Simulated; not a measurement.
All by the program, LDA, independent particles, without spin-orbit coupling, without spin polarisation; meshes and broadenings differ.

Task: Order these by static polarisability along x, highest first.
A. Zn2SeS sheet (P4mm), 4.1 Å² an atom
B. Ga2SeS sheet (P3m1), 3.0 Å² an atom
C. WSeS sheet (P3m1), 3.1 Å² an atom
D. MoSeS sheet (P3m1), 3.1 Å² an atom

Result: D (8.11 Å), C (7.32 Å), B (4.78 Å), A (2.74 Å).

For reference: MoSeS sheet, least direct gap 1.57 eV, static polarisability 8.11 Å, strongest peak along the first axis at 2.91 eV; Ga2SeS sheet, least direct gap 1.97 eV, static polarisability 4.78 Å, strongest peak along the first axis at 4.04 eV; Zn2SeS sheet, least direct gap 2.22 eV, static polarisability 2.74 Å, strongest peak along the first axis at 6.04 eV; WSeS sheet, least direct gap 1.68 eV, static polarisability 7.32 Å, strongest peak along the first axis at 3.06 eV.

Cells made by substitution are models, which may or may not match a known phase.

Measured cost of this study's runs, whether or not they are used above (cutoff 420 eV), on shared hosts:

| run | level | formula | atoms | k-mesh | dense mesh | hardware | wall time |
| --- | --- | --- | --- | --- | --- | --- | --- |
| cell relaxation | PBE | MoSeS | 3 | 9×9×1 | – | 4 threads of Arm Neoverse V2 | 13 s |
| SCF and bands | PBE | MoSeS | 3 | 9×9×1 | – | 4 threads of Arm Neoverse V2 | 7.4 s |
| SCF and optical response | LDA | MoSeS | 3 | 9×9×1 | 18×18×1 | 4 threads of Arm Neoverse V2 | 85 s |
| cell relaxation | PBE | Ga2SeS | 4 | 8×8×1 | – | 4 threads of AMD EPYC 9R45 (Zen 5) | 4.6 s |
| SCF and bands | PBE | Ga2SeS | 4 | 8×8×1 | – | 4 threads of AMD EPYC 9R45 (Zen 5) | 3.5 s |
| SCF and optical response | LDA | Ga2SeS | 4 | 8×8×1 | 15×15×1 | 4 threads of AMD EPYC 9R45 (Zen 5) | 28 s |
| cell relaxation | PBE | Zn2SeS | 4 | 7×7×1 | – | 4 threads of Intel Xeon Platinum 8488C (Sapphire Rapids) | 11 s |
| SCF and bands | PBE | Zn2SeS | 4 | 7×7×1 | – | 4 threads of Intel Xeon Platinum 8488C (Sapphire Rapids) | 9.9 s |
| SCF and optical response | LDA | Zn2SeS | 4 | 7×7×1 | 12×12×1 | 4 threads of Intel Xeon Platinum 8488C (Sapphire Rapids) | 85 s |
| cell relaxation | PBE | WSeS | 3 | 9×9×1 | – | 4 threads of Arm Neoverse V2 | 11 s |
| SCF and bands | PBE | WSeS | 3 | 9×9×1 | – | 4 threads of Arm Neoverse V2 | 7.5 s |
| SCF and optical response | LDA | WSeS | 3 | 9×9×1 | 18×18×1 | 4 threads of Arm Neoverse V2 | 60 s |
